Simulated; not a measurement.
# SrCrO3 (Pm-3m): phonons and vibrational spectra, part 2 of 2

Task: relax SrCrO3 (Pm-3m), then find its harmonic phonons.

DFT PBEsol, scalar-relativistic, plane waves, PAW; PAW set soft_1.

So far. Step 5 (The orders compared): The start carried on is the antiferromagnetic, q = (0.5, 0.5, 0.5) one. Step 8 (Tight relaxation): The forces vanish by symmetry and the pressure is 0.001 GPa, within the tolerances set. The cell now holds 10.81 Å³/atom. The relaxed cell has a = 3.781 Å (conventional setting).

**9. Modes at Γ**

The zone centre is the only wavevector solved here; it holds the modes that light can see, as far as symmetry allows. No field response is asked, since the mesh shows no gap.

Input file input.yaml:

```yaml
crystal:
  lattice:
    - [3.7807521602, 3.7807521602, 0.0]
    - [3.7807521602, 0.0, 3.7807521602]
    - [3.7807521602, 0.0, -3.7807521602]
  atoms:
    - { symbol: Sr, position: [0.5, 0.25, 0.75] }
    - { symbol: Sr, position: [0.5, 0.75, 0.25] }
    - { symbol: Cr, position: [0.0, 0.0, 0.0], spin: 1.44 }
    - { symbol: Cr, position: [0.0, 0.5, 0.5], spin: -1.44 }
    - { symbol: O, position: [0.0, 0.25, 0.25] }
    - { symbol: O, position: [0.0, 0.75, 0.75] }
    - { symbol: O, position: [0.5, 0.75, 0.75] }
    - { symbol: O, position: [0.5, 0.25, 0.25] }
    - { symbol: O, position: [0.0, 0.25, 0.75] }
    - { symbol: O, position: [0.0, 0.75, 0.25] }
kpoints:
  mp_grid: { grid: [12, 12, 12] }
hamiltonian:
  xc: pbesol
  pseudopotentials: { kind: paw, paw: { folder: soft_1 }, xc_functional: pbe }
scf:
  occupations: { method: gaussian, width: 0.15 }
output:
  eigenvalues: true
  populations: true
magnetization:
  spin_polarized: true
phonons:
  method: dfpt
```

Command:

```
dft run input.yaml --threads 4 --pin off --max-ram 10240MiB --backend cpu --events-out ev --progress --plain --runs-dir out
```

Numbers of over 12 decimals in the logs are rounded to 6 here.

What it wrote:

```text
zone centre: on kpoints.mp_grid the ground state, and the responses unless they are solved on pairs of k-points, stand on 476 of the mesh's 1728 k-points, reduced under 2 symmetry operations, with k and −k counted as one. Each operation leaves every solved displacement unchanged or reverses it
[...]
Crystal: 10 atoms, lattice volume = 108.085 Å³
Basis set: ecut = 420 eV, 2085 PW (Γ), exchange–correlation on 72×72×72 points (8 copies of the dense FFT grid, shifted against one another)
Bands: 54, of which v1, the nominal top of the filled ones, is band 42 counted from 1 (41 counted from 0)
Symmetry: 48 space group operations
[...]
k-points: 72 of 1728
[...]
Starting moments: Σ|m| = 2.88 μB on 2 of 10 sites
[...]
SCF 1 converged in 11 iterations: F = -17057.646300 eV  dr2 = 5.71e-10
[...]
a single point of the input's cell can leave the moments in the input for a lower state (scf.lower_state_search): this run first made a single point of its cell. This run's own SCFs start from the density of the state that the single point found, with the moments in the input. The single point stayed on the moments in the input.
k-points: 476 of 1728 (irreducible under 2 space group operations, time reversal used)
[...]
Stability of the state it starts from, as read at its close in the collinear treatment: not read negative (Ritz values of 1 − χ₀K, real part plus size of imaginary part, from 0.90 to 0.92, by its mixing steps under the symmetry group of the SCF that read it); its run was given moments
[...]
SCF iter  10: F=-17057.646300 eV  HF=-17057.646300 eV  |F-HF|=0.00e0  |Δ(HF+E_count)|=  7.28e-12  Δρ=2.40e-8 (↑2.40e-8 ↓2.40e-8)  dr2=2.53e-12  dr2_m=1.08e-15  M=0.000 μB ∫|m|=3.401 μB  ethr=1.00e-12  ⟨swp⟩=5.8  Hψ=115568  notcnv=0
SCF 2 converged in 10 iterations: F = -17057.646300 eV  dr2 = 2.53e-12
DFPT response loops at Γ: preconditioner auto → Kerker (q_TF=auto, 2.616 Å⁻¹) (partly filled bands, converged f_vac=0.000); β = 1.00, the filter's whole step (`scf.mixing.beta` (0.30) is not read by the response loops under this deck's `scf.mixing.preconditioner`; to damp them name `kerker` or `kerker_dos`, under which they read `scf.mixing.beta`, and type it under 1.00, their step now; both keys bind the ground state too); Broyden in place of MSR1
the run's response loops start from zero, take more passes and end by a threshold: the memory limit or budget leaves too little room for the subspace of the ground state's own states beside the solves, or none could be made (phonons.method)
SCF converged after 10 iterations
Magnetization: 0.0000 μB (42.0000 up, 42.0000 down)
Absolute magnetization: 3.4009 μB (∫|ρ↑−ρ↓|, with the PAW one-centre terms)
[...]
Per-site moments (μB) at R_I (Å): [(-7.103392559243074e-17, 1.102776), (7.103392559243073e-17, 1.102776), (1.305971, 0.779780), (-1.305971, 0.779780), (-2.045061886629778e-17, 0.779780), (8.39910632829824e-18, 0.779780), (9.098685752522163e-17, 0.779780), (-9.09868575252216e-17, 0.779780), (5.7571894772571126e-18, 0.779780), (-1.780870201525671e-17, 0.779780)]
Free energy (F): -17057.646300 eV
[...]
Internal energy: -17057.572639 eV  (E = F + TS)
E sigma→0 (E₀):  -17057.609470 eV
Entropy (-TS):   -0.073661 eV (-7.366 meV/atom)
Fermi energy:    12.224605 eV
[...]
--- Band table (eV; the first three rows and the last of 952) ---
  k-point 0 ↑: bands = [... 38 lower, 10.9362, 10.9362, 11.0376, 11.0376, 11.0376, 13.2536, 13.2536, 13.9629, ... 8 higher]
  k-point 1 ↑: bands = [... 38 lower, 10.8744, 10.9109, 11.1740, 11.1791, 11.1791, 13.3690, 13.3690, 13.9379, ... 8 higher]
  k-point 2 ↑: bands = [... 38 lower, 10.7071, 10.8375, 11.3897, 11.4453, 11.4453, 13.6757, 13.6757, 13.8669, ... 8 higher]
  k-point 475 ↓: bands = [... 38 lower, 9.9902, 10.8378, 11.0718, 12.5602, 12.5602, 13.2725, 13.7465, 13.9678, ... 8 higher]
--- Phonons (Γ-DFPT): 5 representative perturbations + reference, on 476 of 1728 k-points (Σ response iterations 46) ---
  k mesh reduced under 2 symmetry operations, with k and −k counted as one. Each operation leaves every solved displacement unchanged or reverses it
  ASR residual: 4.829e-5 → 0.000e0 eV/Å²; symmetrization residual: 1.323e-5 eV/Å²
  ASR residual per site (eV/Å²): 4.83e-5 4.83e-5 1.91e-6 1.91e-6 2.76e-5 2.76e-5 2.76e-5 2.76e-5 2.76e-5 2.76e-5
  Γ frequencies (cm⁻¹): 0.00 0.00 0.00 124.32 124.32 124.32 152.08 152.08 152.08 169.82 169.82 169.82 317.68 317.68 317.68 322.48 322.48 322.48 385.51 385.51 385.51 453.42 453.42 453.42 556.58 556.58 556.58 557.91 557.91 668.89
  non-analytic LO–TO correction: not included (Born effective charges unavailable; polar crystals: no LO–TO splitting at Γ)
--- Löwdin populations: 10 sites ---
  site symbol       q [e]    m [muB]
     0     Sr      8.2487     0.0000
     1     Sr      8.2487     0.0000
     2     Cr     13.0053     1.4834
     3     Cr     13.0053    -1.4834
     4      O      6.7967     0.0000
     5      O      6.7967     0.0000
     6      O      6.7967     0.0000
     7      O      6.7967     0.0000
     8      O      6.7967     0.0000
     9      O      6.7967     0.0000
  spilling = 0.008473 (of n_electrons = 84.000000)
```

Wall time 42 min (4 threads of Arm Neoverse V1, shared host); peak memory 8.5 GiB.

The column dr2 measures how far the density is from self-consistency, as an energy; F and HF (Harris–Foulkes) agree once it is small.

This step gave:

```
sum-rule residual before enforcement                    : 4.83e-5 eV/Å²
highest optical mode at the zone centre (no LO-TO term) : 668.9 cm⁻¹
lowest optical zone-centre mode                         : 124.3 cm⁻¹
```

Patterns of degenerate modes are one choice out of their space. The modes at Γ (shares of kinetic energy by element, %):

```csv
mode,frequency (cm⁻¹),Sr %,Cr %,O %
1,0.0,47,28,26
2,0.0,47,28,26
3,0.0,47,28,26
4,124.3,0,0,100
5,124.3,0,0,100
6,124.3,0,0,100
7,152.1,100,0,0
8,152.1,100,0,0
9,152.1,100,0,0
10,169.8,53,23,24
11,169.8,53,23,24
12,169.8,53,23,24
13,317.7,0,0,100
14,317.7,0,0,100
15,317.7,0,0,100
16,322.5,0,49,51
17,322.5,0,49,51
18,322.5,0,49,51
19,385.5,0,100,0
20,385.5,0,100,0
21,385.5,0,100,0
22,453.4,0,0,100
23,453.4,0,0,100
24,453.4,0,0,100
25,556.6,0,1,99
26,556.6,0,1,99
27,556.6,0,1,99
28,557.9,0,0,100
29,557.9,0,0,100
30,668.9,0,0,100
```

Displacements in mode 6 (124.3 cm⁻¹), the largest set to 1:
```
Sr1  0.00  0.00  0.00
Sr2  0.00  0.00  0.00
Cr3  0.00  0.00  0.00
Cr4  0.00  0.00  0.00
O5   0.00  0.29 -0.54
O6   0.00 -0.29  0.54
O7  -0.29  0.00  1.00
O8   0.29  0.00 -1.00
O9   0.54 -1.00  0.00
O10 -0.54  1.00  0.00
```

Displacements in mode 30 (668.9 cm⁻¹), the largest set to 1:
```
Sr1  0.00  0.00  0.00
Sr2  0.00  0.00  0.00
Cr3  0.00  0.00  0.00
Cr4  0.00  0.00  0.00
O5   1.00  0.00  0.00
O6  -1.00  0.00  0.00
O7   0.00  1.00  0.00
O8   0.00 -1.00  0.00
O9   0.00  0.00  1.00
O10  0.00  0.00 -1.00
```

Before it was imposed, the acoustic sum rule was missed by 4.8e-5 eV/Å². Small misses are needed for a sound result but don't prove that mesh and cutoff are converged. The lowest optical mode is real, 124 cm⁻¹.

**10. Another isotope, element O, natural mass 15.999 amu**

An isotope changes the mass and not the force constants, so no new electronic calculation is needed; the shifts show which modes move this element.

The same force constants with the mass of O changed from 15.999 to 17.999 u (phonopy, no LO-TO term). Both lists are sorted by frequency; levels can cross, so a row need not hold one and the same mode. Modes under 3 cm⁻¹ are left out. Isotope shifts, by row:

```csv
q,rank,natural mass (cm⁻¹),changed mass (cm⁻¹)
0 0 0,4,124.3,117.2
0 0 0,5,124.3,117.2
0 0 0,6,124.3,117.2
0 0 0,7,152.1,152.1
0 0 0,8,152.1,152.1
0 0 0,9,152.1,152.1
0 0 0,10,169.8,167.3
0 0 0,11,169.8,167.3
0 0 0,12,169.8,167.3
0 0 0,13,317.7,299.5
0 0 0,14,317.7,299.5
0 0 0,15,317.7,299.5
0 0 0,16,322.5,313.3
0 0 0,17,322.5,313.3
0 0 0,18,322.5,313.3
0 0 0,19,385.5,385.5
0 0 0,20,385.5,385.5
0 0 0,21,385.5,385.5
0 0 0,22,453.4,427.5
0 0 0,23,453.4,427.5
0 0 0,24,453.4,427.5
0 0 0,25,556.6,525
0 0 0,26,556.6,525
0 0 0,27,556.6,525
0 0 0,28,557.9,526
0 0 0,29,557.9,526
0 0 0,30,668.9,630.6
```

A mode of this element alone would shift by -5.72 %. The highest zone-centre frequency without the field goes from 668.9 to 630.6 cm⁻¹ (-5.7 %). The product of the frequency ratios over all optical modes at Γ is 0.363; the product rule, (m/m′)^(3k/2) (M′/M)^(3/2) with k = 6 such atoms and M the mass of the cell, gives 0.363.

**11. Another isotope, element Sr, natural mass 87.62 amu**

The same for Sr, from 87.62 to 85.91 u.

The same force constants with the mass of Sr changed from 87.620 to 85.909 u (phonopy, no LO-TO term). Both lists are sorted by frequency; levels can cross, so a row need not hold one and the same mode. Modes under 3 cm⁻¹ are left out. Isotope shifts, by row:

```csv
q,rank,natural mass (cm⁻¹),changed mass (cm⁻¹)
0 0 0,4,124.3,124.3
0 0 0,5,124.3,124.3
0 0 0,6,124.3,124.3
0 0 0,7,152.1,153.6
0 0 0,8,152.1,153.6
0 0 0,9,152.1,153.6
0 0 0,10,169.8,170.7
0 0 0,11,169.8,170.7
0 0 0,12,169.8,170.7
0 0 0,13,317.7,317.7
0 0 0,14,317.7,317.7
0 0 0,15,317.7,317.7
0 0 0,16,322.5,322.5
0 0 0,17,322.5,322.5
0 0 0,18,322.5,322.5
0 0 0,19,385.5,385.5
0 0 0,20,385.5,385.5
0 0 0,21,385.5,385.5
0 0 0,22,453.4,453.4
0 0 0,23,453.4,453.4
0 0 0,24,453.4,453.4
0 0 0,25,556.6,556.6
0 0 0,26,556.6,556.6
0 0 0,27,556.6,556.6
0 0 0,28,557.9,557.9
0 0 0,29,557.9,557.9
0 0 0,30,668.9,668.9
```

A mode of this element alone would shift by +0.99 %. The highest zone-centre frequency without the field goes from 668.9 to 668.9 cm⁻¹ (+0.0 %). The product of the frequency ratios over all optical modes at Γ is 1.047; the product rule, (m/m′)^(3k/2) (M′/M)^(3/2) with k = 2 such atoms and M the mass of the cell, gives 1.046.

**12. Summary of results**

```yaml
space_group_after_relaxation_within_0p01_a: Pm-3m
volume_per_atom: 10.8 Å³
electronic_character: no gap on this mesh
highest_optical_mode_at_the_zone_centre_no_lo_to_term: 669 cm⁻¹
lowest_optical_zone_centre_mode: 124 cm⁻¹
imaginary_modes_at_gamma_the_only_wavevector_solved: none
net_magnetic_moment_of_the_cell_as_run: 0 μB
```

What this shows: No mode at the zone centre of the cell as run is imaginary. The optical modes at Γ span 124 to 669 cm⁻¹. No dispersion was computed. The highest mode in this list at Γ, 668.9 cm⁻¹, is mostly motion of O (100 % of the kinetic energy). The magnetic order is imposed (antiferromagnetic, q = (0.5, 0.5, 0.5), in the reciprocal basis of the primitive cell) and the runs use its cell of 10 atoms, a multiple of the chemical cell, so that Γ here also holds zone-boundary modes of the chemical cell; it can lower the symmetry of the database entry. The magnetic state is the one that the run reached from its starting moments; a lower one was not ruled out. With no gap, or one that is small against the smearing, the frequencies hang on the k mesh and the smearing, most of all near Kohn anomalies. The PAW files were made for PBE and serve the other functionals too. These are harmonic frequencies at zero temperature: anharmonic shifts, linewidths and thermal expansion are left out.

[Logs are printed without paths, hosts, clocks, repeated set-up lines and the standing remarks that a program may print on its own settings, such as how far it seeks lower states.]

[Hosts, paths, dates, database ids (printed as entryN), source tags and the programs' standing remarks are cut or masked in the printed files.]
